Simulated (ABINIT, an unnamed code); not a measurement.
# SrTaNO2 (Pmm2): G0W0 on several meshes in ABINIT

Wanted: mesh dependence and cost of G0W0 for SrTaNO2 (Pmm2).

Main program and level: ABINIT 10.8.3; LDA and many-body steps on it, plane waves.

## (1) Starting point

The structure is orthorhombic, space group Pmm2 (No. 25). Conventional cell: a = 4.055 Å, b = 4.098 Å, c = 4.076 Å, α = 90.00°, β = 90.00°, γ = 90.00°. Nearest to Sr lie 4 N at 2.81 to 2.94 Å and 8 O at 2.88 to 2.89 Å. Nearest to Ta lie 4 O at 1.98 to 2.09 Å and 2 N at 2.05 Å. Nearest to N lie 2 Ta at 2.05 Å and 4 Sr at 2.81 to 2.94 Å. Nearest to O lie 2 Ta at 2.03 Å and 4 Sr at 2.89 Å. O has 2 Ta at 1.98 to 2.09 Å and 4 Sr at 2.88 Å nearest. Farther neighbours and most contacts between anions are not listed.

The cell and positions are those that the Materials Project relaxed with its own functionals (PBE, PBE+U or r2SCAN), kept fixed. Spin-orbit coupling is left out unless a step names it.

## (2) Empty states on the mesh, 2×2×2 mesh, 142 bands

This step: ABINIT 10.8.3; DFT, LDA, plane waves, norm-conserving pseudopotentials.

The sums over transitions need many empty states on a uniform mesh; this step solves for them.

run.abi

```
acell 3*1.0 Angstrom
rprim 
  4.055456000000 0.000000000000 0.000000000000
  0.000000000000 4.097852000000 0.000000000000
  0.000000000000 0.000000000000 4.075672000000
ntypat 4
znucl 38 73 7 8
natom 5
typat 1 2 3 4 4
xred 
  0.000000000000 0.000000000000 0.004458000000
  0.500000000000 0.500000000000 0.511321000000
  0.500000000000 0.000000000000 0.481143000000
  0.000000000000 0.500000000000 0.504843000000
  0.500000000000 0.500000000000 0.998236000000
pp_dirpath "pseudos"
pseudos "Sr.upf, Ta.upf, N.upf, O.upf"
ecut 36
ngkpt 2 2 2
nshiftk 1
shiftk 0 0 0
kptopt 1
chksymbreak 0
iscf -2
irdden 1
istwfk *1
nband 142
nbdbuf 12
tolwfr 1e-09
nstep 60
prtvol 0
indata_prefix "in"
outdata_prefix "out"
tmpdata_prefix "tmp"
```

On the command line:

```sh
$ OMP_NUM_THREADS=1 mpirun -n 4 abinit run.abi > log
```

Numbers of over 12 decimals in the logs are rounded to 6 here.

What it wrote:

```text
.Version 10.8.3 of ABINIT. v10.8.2 released Aug 2026.

 Symmetries : space group Pm m 2 (# 25); Bravais oP (primitive ortho.)
[... echo of the input left out ...]
== DATASET  1 ==================================================================
-   mpi_nproc: 4, omp_nthreads: 1 (-1 if OMP is not activated)

--- !DatasetInfo
iteration_state: {dtset: 1, }
dimensions: {natom: 5, nkpt: 8, mband: 142, nsppol: 1, nspinor: 1, nspden: 1, mpw: 4732, }
cutoff_energies: {ecut:  36.0, pawecutdg:  -1.0, }
[...]
2.74345    2.75058    2.77445    2.84993    2.86223    2.86473    2.87000    2.87848
   2.88061    2.88540    2.88989    2.89321    2.89355    2.90010    2.90685    2.90707
   2.92537    2.97620    3.03206    3.04641    3.07385    3.09102
 prteigrs : prtvol=0 or 1, do not print more k-points.

== END DATASET(S) ==============================================================
================================================================================

 -outvars: echo values of variables after computation  --------
            nband         142
             nkpt           8
          spgroup          25
 [... the other variables as echoed above ...]

 Calculation completed.
```

It took 56 s on 4 MPI ranks of Arm Neoverse V2, shared host; peak memory 0.39 GiB.

This step gave:

```
gap                                                           : 0.7105 eV
k of the valence top                                          : 0, 0, 0.5
k of the conduction bottom                                    : 0, 0, 0
least direct gap                                              : 0.9023 eV
k points computed                                             : 8
lowest point of the top converged band, above the valence top : 68.1749 eV
```

On this mesh the gap is 0.710 eV.

The density comes from a self-consistent run that is not shown.

## (3) Screening, 2×2×2 mesh, 64 bands, screening to 114.3 eV

The RPA dielectric matrix is built and inverted for each q.

This step: RPA screening on LDA, plane waves, norm-conserving pseudopotentials.

run.abi, as its differences from that of step 2:

```diff
@@ -23,10 +23,11 @@
 chksymbreak 0
-iscf -2
-irdden 1
 istwfk *1
-nband 142
-nbdbuf 12
-tolwfr 1e-09
-nstep 60
-prtvol 0
+occopt 1
+irdwfk 1
+optdriver 3
+nband 64
+ecuteps 4.2
+inclvkb 2
+awtr 1
+symchi 1
 indata_prefix "in"
```

What it wrote:

```text
.Version 10.8.3 of ABINIT. v10.8.2 released Aug 2026.

 Symmetries : space group Pm m 2 (# 25); Bravais oP (primitive ortho.)
[... echo of the input left out ...]
== DATASET  1 ==================================================================
-   mpi_nproc: 4, omp_nthreads: 1 (-1 if OMP is not activated)

--- !DatasetInfo
iteration_state: {dtset: 1, }
dimensions: {natom: 5, nkpt: 8, mband: 64, nsppol: 1, nspinor: 1, nspden: 1, mpw: 4732, }
cutoff_energies: {ecut:  36.0, pawecutdg:  -1.0, }
electrons: {nelect:   4.00000000E+01, charge:   0.00000000E+00, occopt:   1.00000000E+00, tsmear:   1.00000000E-02, }

 SCREENING: Calculation of the susceptibility and dielectric matrices

 Based on a program developped by R.W. Godby, V. Olevano, G. Onida, and L. Reining.
 Incorporated in ABINIT by V. Olevano, G.-M. Rignanese, and M. Torrent.
.Using double precision arithmetic ; gwpc =  8

[... cell and pseudopotentials left out ...]
--------------------------------------------------------------------------------

 ==== K-mesh for the wavefunctions ====
 Number of points in the irreducible wedge :     8
[... list of points left out ...]
 Together with  4 symmetry operations and time-reversal symmetry
 yields     8 points in the full Brillouin Zone.

 ==== Q-mesh for the screening function ====
 Number of points in the irreducible wedge :     8
[... list of points left out ...]
 Together with  4 symmetry operations and time-reversal symmetry
 yields     8 points in the full Brillouin Zone.

 setmesh: FFT mesh size selected  =    27x   27x   27
          total number of points  =        19683

 vcoul_init : cutoff-mode = AUXILIARY_FUNCTION
 q-points for optical limit:   1
     1)      0.000010    0.000020    0.000030

- screening: taking advantage of time-reversal symmetry
- Maximum band index for partially occupied states nbvw = 20
- Remaining bands to be divided among processors   nbcw = 44
- Number of bands treated by each node ~11

 Number of electrons calculated from density =   40.0000; Expected =   40.0000
 average of density, n =  0.087512
 r_s =    1.3973
 omega_plasma =   28.5358 [eV]

 calculating chi0 at frequencies [eV] :
  1    0.000000E+00    0.000000E+00
  2    0.000000E+00    2.853578E+01

--------------------------------------------------------------------------------
  q-point number  1        q = ( 0.000000, 0.000000, 0.000000) [r.l.u.]
--------------------------------------------------------------------------------
[... chi0 elements left out ...]
 For q-point:  0.000010 0.000020 0.000030
  dielectric constant =  24.3706
  dielectric constant without local fields =  27.7334

  Average fulfillment of the sum rule on Im[epsilon] for q-point    1 :     47.30  [%]
[... wings left out ...]
  q-point number  2        q = ( 0.500000, 0.000000, 0.000000) [r.l.u.]
--------------------------------------------------------------------------------
[... chi0 elements left out ...]
  Average fulfillment of the sum rule on Im[epsilon] for q-point    2 :     60.16  [%]

 [... 6 further q-points ...]
```

The job ended after 13 s (4 MPI ranks; peak memory 0.81 GiB; 50 s of CPU time).

Numbers from this step:

- ε∞ with local fields, on this mesh, along the program's q direction: 24.37
- the same without local fields: 27.73
- plasma frequency: 28.54 eV
- plane waves in the screening matrix: 179

Local fields lower ε∞ by 12 %. On a Γ-centred mesh this coarse the value itself is usually too large, while a short band sum pulls it down.

## (4) 2×2×2

The self-energy is evaluated for the states that the input lists, and the levels follow from it, in one-shot runs by the linearised quasiparticle equation.

This step: G0W0 on LDA, plane waves, norm-conserving pseudopotentials.

run.abi, as its differences from that of step 3:

```diff
@@ -26,8 +26,17 @@
 irdwfk 1
-optdriver 3
+optdriver 4
 nband 64
+gwcalctyp 0
+ecutsigx 36
+symsigma 1
+nkptgw 2
+kptgw 
+  0.0000000000 0.0000000000 0.5000000000
+  0.0000000000 0.0000000000 0.0000000000
+bdgw 
+  19 22
+  19 22
 ecuteps 4.2
-inclvkb 2
-awtr 1
-symchi 1
+irdscr 1
+ppmodel 1
 indata_prefix "in"
```

What it wrote:

```text
.Version 10.8.3 of ABINIT. v10.8.2 released Aug 2026.

 Symmetries : space group Pm m 2 (# 25); Bravais oP (primitive ortho.)
[... echo of the input left out ...]
== DATASET  1 ==================================================================
-   mpi_nproc: 4, omp_nthreads: 1 (-1 if OMP is not activated)

--- !DatasetInfo
iteration_state: {dtset: 1, }
dimensions: {natom: 5, nkpt: 8, mband: 64, nsppol: 1, nspinor: 1, nspden: 1, mpw: 4732, }
cutoff_energies: {ecut:  36.0, pawecutdg:  -1.0, }
electrons: {nelect:   4.00000000E+01, charge:   0.00000000E+00, occopt:   1.00000000E+00, tsmear:   1.00000000E-02, }

 SIGMA: Calculation of the GW corrections

 Based on a program developped by R.W. Godby, V. Olevano, G. Onida, and L. Reining.
 Incorporated in ABINIT by V. Olevano, G.-M. Rignanese, and M. Torrent.
.Using double precision arithmetic ; gwpc =  8

[... cell and pseudopotentials left out ...]
--------------------------------------------------------------------------------

 ==== K-mesh for the wavefunctions ====
 Number of points in the irreducible wedge :     8
[... list of points left out ...]
 Together with  4 symmetry operations and time-reversal symmetry
 yields     8 points in the full Brillouin Zone.

 ==== Q-mesh for screening function ====
 Number of points in the irreducible wedge :     8
[... list of points left out ...]
 Together with  4 symmetry operations and time-reversal symmetry
 yields     8 points in the full Brillouin Zone.

 vcoul_init : cutoff-mode = AUXILIARY_FUNCTION
 q-points for optical limit:   1
     1)      0.000010    0.000020    0.000030
 setmesh: FFT mesh size selected  =    45x   45x   45
          total number of points  =        91125

 Number of electrons calculated from density =   40.0000; Expected =   40.0000
 average of density, n =  0.087512
 r_s =    1.3973
 omega_plasma =   28.5358 [eV]

 === KS Band Gaps ===
  >>>> For spin  1
   Minimum direct gap =   0.9024 [eV], located at k-point      :   0.0000  0.0000  0.0000
   Fundamental gap    =   0.7104 [eV], Top of valence bands at :   0.0000  0.0000  0.5000
                                       Bottom of conduction at :   0.0000  0.0000  0.0000
 SIGMA fundamental parameters:
 PLASMON POLE MODEL  1
 number of plane-waves for SigmaX                 4729
 number of plane-waves for SigmaC and W            179
 number of plane-waves for wavefunctions          4729
 number of bands                                    64
 number of independent spin polarizations            1
 number of spinorial components                      1
 number of k-points in IBZ                           8
 number of q-points in IBZ                           8
 number of symmetry operations                       4
 number of k-points in BZ                            8
 number of q-points in BZ                            8
 number of frequencies for dSigma/dE                 9
 frequency step for dSigma/dE [eV]                0.25
 number of omega for Sigma on real axis              0
 max omega for Sigma on real axis  [eV]           0.00
 zcut for avoiding poles [eV]                     0.10

 EPSILON^-1 parameters (SCR file):
 dimension of the eps^-1 matrix on file            179
 dimension of the eps^-1 matrix used               179
 number of plane-waves for wavefunctions          4729
 number of bands                                    64
 number of q-points in IBZ                           8
 number of frequencies                               2
 number of real frequencies                          1
 number of imag frequencies                          1

 matrix elements of self-energy operator (all in [eV])

 Perturbative Calculation

--- !SelfEnergy_ee
iteration_state: {dtset: 1, }
kpoint     : [   0.000,    0.000,    0.500, ]
spin       : 1
KS_gap     :    1.137
QP_gap     :    2.098
Delta_QP_KS:    0.961
data: !SigmaeeData |
     Band     E0 <VxcDFT>   SigX SigC(E0)      Z dSigC/dE  Sig(E)    E-E0       E
       19   7.064 -16.062 -19.457   4.102   0.775  -0.290 -15.514   0.548   7.611
       20   7.802 -18.075 -21.819   4.597   0.773  -0.293 -17.415   0.659   8.461
       21   8.939 -14.907  -8.894  -4.016   0.811  -0.232 -13.287   1.620  10.559
       22  11.146 -17.463 -11.069  -4.099   0.789  -0.268 -15.653   1.810  12.956

--- !SelfEnergy_ee
iteration_state: {dtset: 1, }
kpoint     : [   0.000,    0.000,    0.000, ]
spin       : 1
KS_gap     :    0.902
QP_gap     :    1.755
Delta_QP_KS:    0.853
data: !SigmaeeData |
     Band     E0 <VxcDFT>   SigX SigC(E0)      Z dSigC/dE  Sig(E)    E-E0       E
       19   7.595 -16.259 -19.414   3.933   0.774  -0.291 -15.657   0.602   8.197
       20   7.610 -17.146 -20.092   3.871   0.783  -0.277 -16.422   0.725   8.335
       21   8.513 -14.565  -8.585  -4.040   0.813  -0.230 -12.987   1.577  10.090
       22   8.638 -14.463  -8.612  -3.930   0.815  -0.228 -12.898   1.565  10.203

== END DATASET(S) ==============================================================
================================================================================

 -outvars: echo values of variables after computation  --------
           etotal      0.0000000000E+00
            nband          64
             nkpt           8
          spgroup          25
 [... the other variables as echoed above ...]

 Calculation completed.
```

The job ended after 5.1 s (4 MPI ranks; peak memory 0.5 GiB; 20 s of CPU time).

This step gave:

```yaml
g0w0_gap_on_the_points_computed: 1.629 eV
starting_gap_on_the_mesh: 0.7105 eV
k_of_the_valence_top: 0, 0, 0.5
k_of_the_conduction_bottom: 0, 0, 0
z_at_the_valence_top: 0.773
z_at_the_conduction_bottom: 0.813
least_direct_g0w0_gap_on_the_computed_points: 1.755 eV
```

The gap on the mesh goes from 0.71 eV to 1.63 eV, a correction of +0.92 eV.

## (5) Empty states on the mesh, 4×4×4 mesh, 70 bands

This step: DFT, LDA, plane waves, norm-conserving pseudopotentials.

run.abi, as its differences from that of step 4:

```diff
@@ -18,3 +18,3 @@
 ecut 36
-ngkpt 2 2 2
+ngkpt 4 4 4
 nshiftk 1
@@ -23,20 +23,10 @@
 chksymbreak 0
+iscf -2
+irdden 1
 istwfk *1
-occopt 1
-irdwfk 1
-optdriver 4
-nband 64
-gwcalctyp 0
-ecutsigx 36
-symsigma 1
-nkptgw 2
-kptgw 
-  0.0000000000 0.0000000000 0.5000000000
-  0.0000000000 0.0000000000 0.0000000000
-bdgw 
-  19 22
-  19 22
-ecuteps 4.2
-irdscr 1
-ppmodel 1
+nband 70
+nbdbuf 6
+tolwfr 1e-09
+nstep 60
+prtvol 0
 indata_prefix "in"
```

What it wrote:

```text
.Version 10.8.3 of ABINIT. v10.8.2 released Aug 2026.

 Symmetries : space group Pm m 2 (# 25); Bravais oP (primitive ortho.)
[... echo of the input left out ...]
== DATASET  1 ==================================================================
-   mpi_nproc: 4, omp_nthreads: 1 (-1 if OMP is not activated)

--- !DatasetInfo
iteration_state: {dtset: 1, }
dimensions: {natom: 5, nkpt: 27, mband: 70, nsppol: 1, nspinor: 1, nspden: 1, mpw: 4739, }
cutoff_energies: {ecut:  36.0, pawecutdg:  -1.0, }
[...]
1.24868    1.25870    1.28367    1.28749    1.29667    1.34332    1.34928    1.39576
   1.41258    1.41793    1.41963    1.50334    1.51233    1.51512    1.52795    1.56791
   1.58027    1.60764    1.61600    1.63489    1.63647    1.65519
 prteigrs : prtvol=0 or 1, do not print more k-points.

== END DATASET(S) ==============================================================
================================================================================

 -outvars: echo values of variables after computation  --------
            nband          70
             nkpt          27
          spgroup          25
 [... the other variables as echoed above ...]

 Calculation completed.
```

It took 59 s on 4 MPI ranks; peak memory 0.42 GiB; 3.9 min of CPU time.

Numbers from this step:

```
gap                                                           : 0.7105 eV
k of the valence top                                          : 0, 0, 0.5
k of the conduction bottom                                    : 0, 0, 0
least direct gap                                              : 0.9023 eV
k points computed                                             : 27
lowest point of the top converged band, above the valence top : 32.99 eV
```

On this mesh the gap is 0.710 eV.

(Continued in part 2 of 2.)

[Paths, hosts, dates, memory and timing lines, banners, echoed tables and standing remarks are left out of the program output.]

[Logs are printed without paths, hosts, clocks, repeated set-up lines and the standing remarks that a program may print on its own settings, such as how far it seeks lower states.]

[Runs of the session that timed out or met a known fault of the program may be left out.]

[Hosts, paths, dates, database ids (printed as entryN), source tags and the programs' standing remarks are cut or masked in the printed files.]

[G0W0 gaps are taken among the corrected bands and points alone; a level outside them can change the order at an edge.]

[Where the unnamed code stands beside ABINIT at settings called matched, ABINIT's density can come from a denser mesh and the files from another edition; pairs whose starting gaps differed by over 0.03 eV were left out, so agreement reads better than it is.]
